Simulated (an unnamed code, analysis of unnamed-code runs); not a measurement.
# Mg_In under the (001) surface of InS: energy against depth

How does the energy of Mg_In change with depth under the (001) face of InS? Model: a cell of 48 host atoms with 1 In taken out and 1 Mg put in, a symmetric slab with vacuum.

Calculated with the unnamed code; plane-wave PAW DFT, PBEsol; a slab with vacuum, neutral defects.

## (1) The structure

The cell holds 48 atoms: 23 In, 24 S and 1 Mg. Its edges and angles: a = 11.865 Å, b = 9.414 Å, c = 21.000 Å, α = 90.0°, β = 90.0°, γ = 90.0°. It derives from InS (space group Pnnm), repeated 3×2×1. Vacuum lies along c. Nearest the centre at fractional (0.688, 0.579, 0.709): Mg27 at 0.00 Å, S23 at 2.68 Å, S29 at 2.86 Å, S45 at 2.93 Å, In43 at 4.08 Å, S37 at 4.22 Å, In19 at 4.30 Å, In33 at 4.33 Å.

Structure file:

```xyz
48
Lattice="11.8648 0.0000 0.0000 0.0000 9.4139 0.0000 0.0000 0.0000 21.0000" Properties=species:S:1:pos:R:3
In    1.7987    2.8421   11.7655
In    1.8651    1.9574    8.9776
In    3.7815    0.3287   14.1093
In    3.9639    4.7469    6.9009
S     1.8286    1.9092   14.3694
S     1.9571    3.1410    6.5385
S     3.7389    4.3673   12.4771
S     3.8392    0.4171    8.6427
In    2.0494    7.9105   11.6523
In    2.0782    6.3966    9.3227
In    3.3530    4.2269   15.1177
In    4.4750    8.8157    6.3096
S     2.0767    7.7868   14.2700
S     2.3885    6.9464    6.8665
S     4.0816    9.4342   11.6915
S     3.9756    4.6636    9.3733
In    5.7398    2.8885   11.9419
In    5.8134    1.9197    9.1872
In    7.7282    0.2333   14.0799
In    7.8825    4.4965    6.9093
S     5.7783    1.8434   14.4292
S     5.8616    2.9075    6.6463
S     7.7986    4.2659   12.5047
S     7.7027    0.3343    8.5367
In    6.0496    7.7795   11.7114
In    6.0184    6.2092    9.4118
Mg    8.1602    5.4485   14.8799
In    7.4488   10.0316    5.8830
S     6.3361    7.5498   14.2369
S     6.0513    6.4103    6.8181
S     7.9994    9.4321   11.6268
S     8.0058    4.6103    9.3767
In    9.7236    2.7021   11.9154
In    9.7327    1.7663    9.1120
In   11.8380    0.0396   14.0992
In   11.6652    4.3798    6.8805
S     9.8074    1.5881   14.4170
S     9.7501    2.7518    6.6061
S    11.6612    4.2947   12.3237
S    11.7923    0.3584    8.5011
In   10.0113    7.8418   11.5817
In    9.9611    6.2693    9.2984
In   12.2350    5.3244   14.6598
In   11.8744    8.5978    6.1048
S    10.3048    7.2642   14.0375
S    10.0343    6.3521    6.6985
S    11.9278    9.5461   11.6260
S    11.9903    4.7383    9.2931
```

The cell's shortest repeat is 9.4 Å.

## (2) The clean slab

The slab is cut stoichiometric, symmetric and without a dipole, at the in-plane lattice of the database's bulk structure, and all its atoms relax. Miller indices refer to pymatgen's conventional standard cell, whose axes can be ordered otherwise than in the space-group symbol.

The input, slab/input.yaml:

```yaml
crystal:
  lattice:
    - [3.954932, 0.0, 0.0]
    - [0.0, 4.706971, 0.0]
    - [0.0, 0.0, 21.0]
  atoms:
    - { symbol: In, position: [0.5, 0.6257491, 0.5605307] }
    - { symbol: In, position: [0.5, 0.3742509, 0.4394693] }
    - { symbol: In, position: [1.0, 0.1257491, 0.6930681] }
    - { symbol: In, position: [1.0, 0.8742509, 0.3069319] }
    - { symbol: S, position: [0.5, 0.4612906, 0.674994] }
    - { symbol: S, position: [0.5, 0.5387094, 0.325006] }
    - { symbol: S, position: [1.0, 0.9612906, 0.5786048] }
    - { symbol: S, position: [1.0, 0.0387094, 0.4213952] }
basis:
  ecutwfc: 420
  xc_grid: 2
hamiltonian:
  xc: pbesol
  pseudopotentials: { kind: paw, paw: { folder: soft_1 }, xc_functional: pbe }
kpoints:
  mp_grid: { grid: [3, 2, 1] }
scf:
  occupations: { method: fermi_dirac, width: 0.01 }
  max_iter: 100
relax:
  f_tol: 0.01
  max_steps: 100
  random_displacement: { amplitude: 0.03, seed: 2432 }
output:
  forces: true
  eigenvalues: true
```

The run is started by

```console
dft run input.yaml --threads 32 --pin off --max-ram 84787MiB --backend cuda --events-out ev --progress --plain --runs-dir out --max-vram 78GiB
```

Numbers of over 12 decimals in the logs are rounded to 6 here.

Output:

```text
[...]
Engine: dft, aarch64-unknown-linux-gnu
[...]
Pseudopotential: In, paw, valence charge 13, recommended cutoff 420 eV (normal), soft_1/In.paw
Pseudopotential: S, paw, valence charge 6, recommended cutoff 420 eV (normal), soft_1/S.paw
Functional definition: PBEsol
[...]
Crystal: 8 atoms, lattice volume = 390.931 Å³
Basis set: ecut = 420 eV, 7665 PW (Γ), exchange–correlation on 54×64×288 points (8 copies of the dense FFT grid, shifted against one another)
Bands: 46, of which v1, the nominal top of the filled ones, is band 38 counted from 1 (37 counted from 0)
[...]
k-points: 4 of 6 (time reversal used)
[...]
Functional: x = pbesol(κ = 0.804, μ = 0.123457), c = pbesol(β = 0.046)
SCF iter   1: F=—  HF=-25645.185834 eV  |F-HF|=—  |Δ(HF+E_count)|=         —  Δρ=2.59e-2  dr2=6.36e0  ethr=3.10e-3  ⟨swp⟩=9.2  Hψ=925  notcnv=0
[...]
SCF iter   6: F=-25643.866257 eV  HF=-25643.866257 eV  |F-HF|=1.51e-9  |Δ(HF+E_count)|=   2.10e-8  Δρ=1.26e-6  dr2=7.40e-9  ethr=1.32e-10  ⟨swp⟩=9.0  Hψ=823  notcnv=0
SCF 7 converged in 6 iterations: F = -25643.866257 eV  dr2 = 7.40e-9
relax step   7: F+E_penalty+E_count = -25643.86625744 eV  Δ(F+E_penalty+E_count) = -3.091e-5 eV  max|allowed force component| = 1.103e-3 eV/Å  Δτ_max = 0.0019 Å  (6 SCF iters, accepted)
SCF converged after 6 iterations
Free energy (F): -25643.866257 eV
[...]
Fermi energy:    1.671123 eV
--- Per-component energies (eV) ---
[...]
--- Forces (eV/Å), atoms counted from 1 ---
[...]
--- Band table (eV) ---
[...]
--- Relaxed structure (7 steps of the walk, 7 accepted, 0 SCFs on fresh bases) ---
[...]
```

Run time: 2.7 s. Hardware: 1 × NVIDIA GB200 with 32 threads of Arm Neoverse V2, shared host; peak memory 1 GiB.

Step by step:

```
step  energy less that of the first step (eV)  largest force component (eV/Å)
   1                                   0.0000                          0.7993
   2                                  -0.3392                          0.2850
   3                                  -0.3877                          0.2159
   4                                  -0.4109                          0.0776
   5                                  -0.4127                          0.0260
   6                                  -0.4131                          0.0161
   7                                  -0.4131                          0.0011
```

The atoms that moved most (Å, from the sites as typed, ahead of the random displacement, the mean shift of all atoms taken out):

| atom | dx | dy | dz | length |
| --- | --- | --- | --- | --- |
| S7 | 0.000 | 0.109 | -0.268 | 0.289 |
| S8 | 0.000 | -0.108 | 0.267 | 0.288 |
| S5 | 0.000 | 0.207 | 0.101 | 0.230 |
| S6 | 0.000 | -0.207 | -0.101 | 0.230 |
| In4 | 0.000 | -0.017 | 0.226 | 0.226 |
| In3 | 0.000 | 0.016 | -0.226 | 0.226 |
| In1 | 0.000 | 0.007 | 0.019 | 0.020 |
| In2 | 0.000 | -0.006 | -0.018 | 0.020 |

With the common shift taken out, atoms move by up to 0.29 Å from the bulk-cut sites, and by up to 0.27 Å along the normal.

On a dense mesh the slab's energy differs by 14 meV an atom, so the sampling is kept; the layers are compared at one sampling, where most of this error should cancel, which was not tested.

## (3) Does the supercell reconstruct?

The clean supercell is relaxed from displaced atoms, since a reconstruction that only the larger cell allows would otherwise be counted to the defect.

The input, pristine.relax/input.yaml:

```yaml
crystal:
  lattice:
    - [11.864796, 0.0, 0.0]
    - [0.0, 9.413942, 0.0]
    - [0.0, 0.0, 21.0]
  atoms:
    - { symbol: In, position: [0.16618515, 0.31390054, 0.56116313] }
    - { symbol: In, position: [0.16615717, 0.18673486, 0.4383129] }
    - { symbol: In, position: [0.33288058, 0.06486539, 0.6820508] }
    - { symbol: In, position: [0.3328144, 0.43559471, 0.3173992] }
[... 38 atom lines left out ...]
    - { symbol: In, position: [0.99954724, 0.56486539, 0.6820508] }
    - { symbol: In, position: [0.99948106, 0.93559471, 0.3173992] }
    - { symbol: S, position: [0.83287478, 0.7529042, 0.67950811] }
    - { symbol: S, position: [0.83281955, 0.74768045, 0.31993067] }
    - { symbol: S, position: [0.99952294, 0.99247866, 0.56556315] }
    - { symbol: S, position: [0.99949374, 0.50815476, 0.43384015] }
basis:
  ecutwfc: 420
  xc_grid: 2
hamiltonian:
  xc: pbesol
  pseudopotentials: { kind: paw, paw: { folder: soft_1 }, xc_functional: pbe }
kpoints:
  mp_grid: { grid: [1, 1, 1] }
scf:
  occupations: { method: fermi_dirac, width: 0.01 }
  max_iter: 100
output:
  forces: true
relax:
  f_tol: 0.015
  max_steps: 80
  random_displacement: { amplitude: 0.05, seed: 2441 }
```

Output:

```text
[...]
Crystal: 48 atoms, lattice volume = 2345.585 Å³
Basis set: ecut = 420 eV, 45839 PW (Γ), exchange–correlation on 160×128×288 points (8 copies of the dense FFT grid, shifted against one another)
Bands: 276, of which v1, the nominal top of the filled ones, is band 228 counted from 1 (227 counted from 0)
[...]
k-points: 1
[...]
SCF 2 converged in 9 iterations: F = -153862.993446 eV  dr2 = 1.26e-5
[...]
SCF 7 converged in 7 iterations: F = -153865.136768 eV  dr2 = 1.39e-5
[...]
relax step   9: F+E_penalty+E_count = -153865.20191096 eV  Δ(F+E_penalty+E_count) = +1.453e-1 eV  max|allowed force component| = 1.850e-1 eV/Å  Δτ_max = 0.1773 Å  (8 SCF iters, dr2 threshold 4.60e-6 e [...]
[...]
relax step  14: F+E_penalty+E_count = -153865.46553845 eV  Δ(F+E_penalty+E_count) = -4.217e-2 eV  max|allowed force component| = 1.104e-1 eV/Å  Δτ_max = 0.1952 Å  (7 SCF iters, dr2 threshold 5.97e-6 e [...]
[...]
relax step  24: F+E_penalty+E_count = -153865.81839907 eV  Δ(F+E_penalty+E_count) = +3.268e-4 eV  max|allowed force component| = 6.258e-2 eV/Å  Δτ_max = 0.0911 Å  (9 SCF iters, rejected (line search))
[...]
SCF 27 converged in 8 iterations: F = -153865.815566 eV  dr2 = 2.32e-7
[...]
--- Relaxed structure (28 steps of the walk, 24 accepted, 0 SCFs on fresh bases) ---
[...]
```

Wall time 17 s (1 × NVIDIA GB200 with 32 threads); peak memory 1.2 GiB; 62 s of CPU time.

Atoms end at most 1.52 Å from the small cell's positions: the larger cell lets the slab distort, and the defects are built on the new structure.

## (4) The defect, layer by layer

Each layer's defect is relaxed from random displacements. Layer 1 is shown in full.

The input, layer1_M1.relax/input.yaml:

```yaml
crystal:
  lattice:
    - [11.864796, 0.0, 0.0]
    - [0.0, 9.413942, 0.0]
    - [0.0, 0.0, 21.0]
  atoms:
    - { symbol: In, position: [0.15160037, 0.30190008, 0.5602598] }
    - { symbol: In, position: [0.15719743, 0.20792945, 0.42750349] }
    - { symbol: In, position: [0.31871541, 0.03491517, 0.67187007] }
    - { symbol: In, position: [0.33409264, 0.50424161, 0.3286134] }
    - { symbol: S, position: [0.15412379, 0.20281072, 0.68425613] }
    - { symbol: S, position: [0.16495081, 0.33365583, 0.31135768] }
    - { symbol: S, position: [0.31512506, 0.46391513, 0.5941483] }
    - { symbol: S, position: [0.3235823, 0.0443047, 0.41155729] }
    - { symbol: In, position: [0.17273022, 0.8402942, 0.5548703] }
    - { symbol: In, position: [0.17515456, 0.67948513, 0.44393821] }
    - { symbol: In, position: [0.28260473, 0.44900695, 0.71989162] }
    - { symbol: In, position: [0.37716308, 0.93644966, 0.30045809] }
    - { symbol: S, position: [0.17503147, 0.82715743, 0.67952307] }
    - { symbol: S, position: [0.2013086, 0.73788236, 0.32697669] }
    - { symbol: S, position: [0.34400903, 1.0021534, 0.55673875] }
    - { symbol: S, position: [0.33507315, 0.4953978, 0.44634841] }
    - { symbol: In, position: [0.48376907, 0.3068329, 0.56866042] }
    - { symbol: In, position: [0.48996878, 0.20391607, 0.43748462] }
    - { symbol: In, position: [0.65135329, 0.02477728, 0.67047041] }
    - { symbol: In, position: [0.66435761, 0.4776435, 0.32901325] }
    - { symbol: S, position: [0.48701578, 0.19581774, 0.68710482] }
    - { symbol: S, position: [0.49403287, 0.3088508, 0.31649238] }
    - { symbol: S, position: [0.6572866, 0.45314409, 0.59546134] }
    - { symbol: S, position: [0.64921045, 0.03550901, 0.40650832] }
    - { symbol: In, position: [0.50987484, 0.82638036, 0.55768384] }
    - { symbol: In, position: [0.50724889, 0.65957053, 0.4481793] }
    - { symbol: Mg, position: [0.68776743, 0.57876687, 0.70856456] }
    - { symbol: In, position: [0.62780653, 1.06560903, 0.28014379] }
    - { symbol: S, position: [0.53402787, 0.80198402, 0.6779492] }
    - { symbol: S, position: [0.51002507, 0.68093467, 0.32467064] }
    - { symbol: S, position: [0.67421099, 1.00192467, 0.55365548] }
    - { symbol: S, position: [0.67474874, 0.48973122, 0.44651001] }
    - { symbol: In, position: [0.81953195, 0.28703341, 0.56740116] }
    - { symbol: In, position: [0.82029891, 0.18762528, 0.43390644] }
    - { symbol: In, position: [0.99774295, 0.00420458, 0.67138979] }
    - { symbol: In, position: [0.98317771, 0.46524329, 0.32764301] }
    - { symbol: S, position: [0.82659877, 0.16870105, 0.68652424] }
    - { symbol: S, position: [0.82176568, 0.29230682, 0.31457434] }
    - { symbol: S, position: [0.98284117, 0.4562044, 0.58684048] }
    - { symbol: S, position: [0.99389213, 0.03806622, 0.40481455] }
    - { symbol: In, position: [0.84378266, 0.8329947, 0.5515082] }
    - { symbol: In, position: [0.83955117, 0.665959, 0.4427787] }
    - { symbol: In, position: [1.0312031, 0.56558455, 0.698086] }
    - { symbol: In, position: [1.00081072, 0.91330272, 0.29070602] }
    - { symbol: S, position: [0.86851501, 0.77164778, 0.66845053] }
    - { symbol: S, position: [0.84571874, 0.67475503, 0.31897572] }
    - { symbol: S, position: [1.00531191, 1.01403548, 0.55361921] }
    - { symbol: S, position: [1.01057973, 0.50332468, 0.44252661] }
basis:
  ecutwfc: 420
  xc_grid: 2
hamiltonian:
  xc: pbesol
  pseudopotentials: { kind: paw, paw: { folder: soft_1 }, xc_functional: pbe }
kpoints:
  mp_grid: { grid: [1, 1, 1] }
magnetization:
  spin_polarized: true
  initial_magnetization: 1
  spin_locking: { lock_magnetization: hard }
scf:
  occupations: { method: fermi_dirac, width: 0.01 }
  max_iter: 100
output:
  forces: true
relax:
  f_tol: 0.03
  max_steps: 90
  random_displacement: { amplitude: 0.05, seed: 2433 }
```

Output:

```text
[...]
Crystal: 48 atoms, lattice volume = 2345.585 Å³
Basis set: ecut = 420 eV, 45839 PW (Γ), exchange–correlation on 160×128×288 points (8 copies of the dense FFT grid, shifted against one another)
Bands: 275, of which v1, the nominal top of the filled ones, is band 227 counted from 1 (226 counted from 0)
[...]
k-points: 1
[...]
SCF iter   2: F=—  HF=-150254.602474 eV  |F-HF|=—  |Δ(HF+E_count)|=    9.33e0  Δρ=8.00e-3 (↑7.81e-3 ↓8.00e-3)  dr2=1.06e1  dr2_m=5.51e-3  M=1.000 μB ∫|m|=1.020 μB  β_m=0.45  ethr=3.10e-3  ⟨swp⟩=3.0  H [...]
[...]
SCF iter  11: F=-150252.028272 eV  HF=-150252.028272 eV  |F-HF|=6.98e-9  |Δ(HF+E_count)|=   2.33e-6  Δρ=2.87e-6 (↑2.87e-6 ↓2.74e-6)  dr2=1.42e-6  dr2_m=5.11e-8  M=1.000 μB ∫|m|=1.130 μB  ethr=1.40e-9  [...]
SCF 1 converged in 11 iterations: F = -150252.028272 eV  dr2 = 1.42e-6
[...]
relax step   1: F+E_penalty+E_count = -150252.02827201 eV  Δ(F+E_penalty+E_count) = +0.000e0 eV  max|allowed force component| = 1.327e0 eV/Å  Δτ_max = 0.0000 Å  (11 SCF iters, dr2 threshold 2.25e-5 eV [...]
[...]
SCF 2 converged in 8 iterations: F = -150252.707384 eV  dr2 = 4.23e-6
[...]
SCF 9 converged in 6 iterations: F = -150253.675587 eV  dr2 = 2.32e-6
[...]
SCF 11 converged in 9 iterations: F = -150253.681791 eV  dr2 = 4.41e-8
[...]
SCF converged after 9 iterations
[...]
--- Relaxed structure (11 steps of the walk, 10 accepted, 0 SCFs on fresh bases) ---
[...]
```

Wall time 9.7 s (1 × NVIDIA GB200 with 32 threads); peak memory 1.4 GiB; 38 s of CPU time.

[end of part 1 of 2]

[Logs are printed without paths, hosts, clocks, repeated set-up lines and the standing remarks that a program may print on its own settings, such as how far it seeks lower states.]

[Hosts, paths, dates, database ids (printed as entryN), source tags and the programs' standing remarks are cut or masked in the printed files.]

[Maps of the electrostatic potential energy from the unnamed code leave out the sawtooth potential of an applied field or a dipole correction, so their vacuum need not be flat.]
